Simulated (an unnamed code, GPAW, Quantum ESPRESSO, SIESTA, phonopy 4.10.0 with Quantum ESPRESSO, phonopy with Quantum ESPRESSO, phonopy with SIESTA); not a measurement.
## Calcium: heat capacity C_V against temperature, fitted and tested on a withheld row

System: Calcium, 1 Ca in the cell, space group Fm-3m. Cell as run: a = 3.776, b = 3.776, c = 3.776 Å, angles 60.0, 60.0, 60.0°, 1 atoms.

Method: DFT LDA, plane waves, GBRV ultrasoft pseudopotentials (phonopy 4.10.0 with Quantum ESPRESSO 7.5). Settings shared by all rows: X LDA, P GBRV ultrasoft, cutoff 40 Ry, smearing width 0.00735 Ry, 6×6×6 k-mesh, own relaxed cell on, 2×2×2 supercell, displacement 0.02 Å, n displaced cells 1. These are harmonic frequencies at zero temperature: anharmonic shifts and linewidths and thermal expansion are left out. The q mesh stands for a supercell only 7.6 Å across, so branches between the solved wavevectors are rough.

Harmonic thermodynamic functions per atom, summed by phonopy over a mesh off the zone centre; melting is ignored.

The table, with one value held back:

```
temperature (K)  heat capacity C_V (J/mol-atom/K)
              0                              0.00
             50                             10.77
            100                             19.53
            200                             23.40
            300                             24.24
            400                                 ?
            500                             24.69
            600                             24.76
            700                             24.81
            800                             24.84
            900                             24.86
           1000                             24.88
```

**Question.** Fit the rows given and predict the heat capacity C_V at temperature = 400 K.

**Law.** At high temperature the harmonic heat capacity approaches 3R as C_V = 3R (1 − Θ²/20T² + b/T⁴), a parabola in 1/T², with Θ the second-moment Debye temperature. Only rows above 0.85 × 3R are used. In symbols, C_V = c0 + c1 w + c2 w², w = 10⁴/T², with heat capacity C_V in J/mol-atom/K.

**Fit.** Least squares on 8 rows gives c0 = 24.9409, c1 = -6.4133 and c2 = 0.99832.

```
temperature (K)         w  computed     fit  computed − fit
            200      0.25     23.40  23.400           0.000
            300   0.11111     24.24  24.241          -0.001
            500      0.04     24.69  24.686           0.004
            600  0.027778     24.76  24.764          -0.004
            700  0.020408     24.81  24.810           0.000
            800  0.015625     24.84  24.841          -0.001
            900  0.012346     24.86  24.862          -0.002
           1000      0.01     24.88  24.877           0.003
```

The intercept, 24.94, stands against 3R = 24.94 J/(mol K). From the linear term, Θ = √(−20 × 10⁴ c1 / c0) = 227 K.

**Prediction.** At temperature = 400 K, w = 0.0625, so the law predicts 24.544 J/mol-atom/K. The computed value is 24.54 J/mol-atom/K, within one unit of its last digit of the prediction. The row lies between fitted rows, so this is an interpolation. The miss is of the size of the rounding of the printed values.

Run time: 6.7 min on 4 threads of Intel Xeon at 2.50GHz (Skylake/Cascade Lake), shared host (Quantum ESPRESSO, forces on displaced supercells, LDA, Ca, 1 atom in the unit cell, k-mesh 6×6×6, supercell 2×2×2).

[Host names and launcher messages were left out of these logs when they were recorded.]

[Logs are printed without paths, hosts, clocks, repeated set-up lines and the standing remarks that a program may print on its own settings, such as how far it seeks lower states.]

[Hosts, paths, dates, database ids (printed as entryN), source tags and the programs' standing remarks are cut or masked in the printed files.]
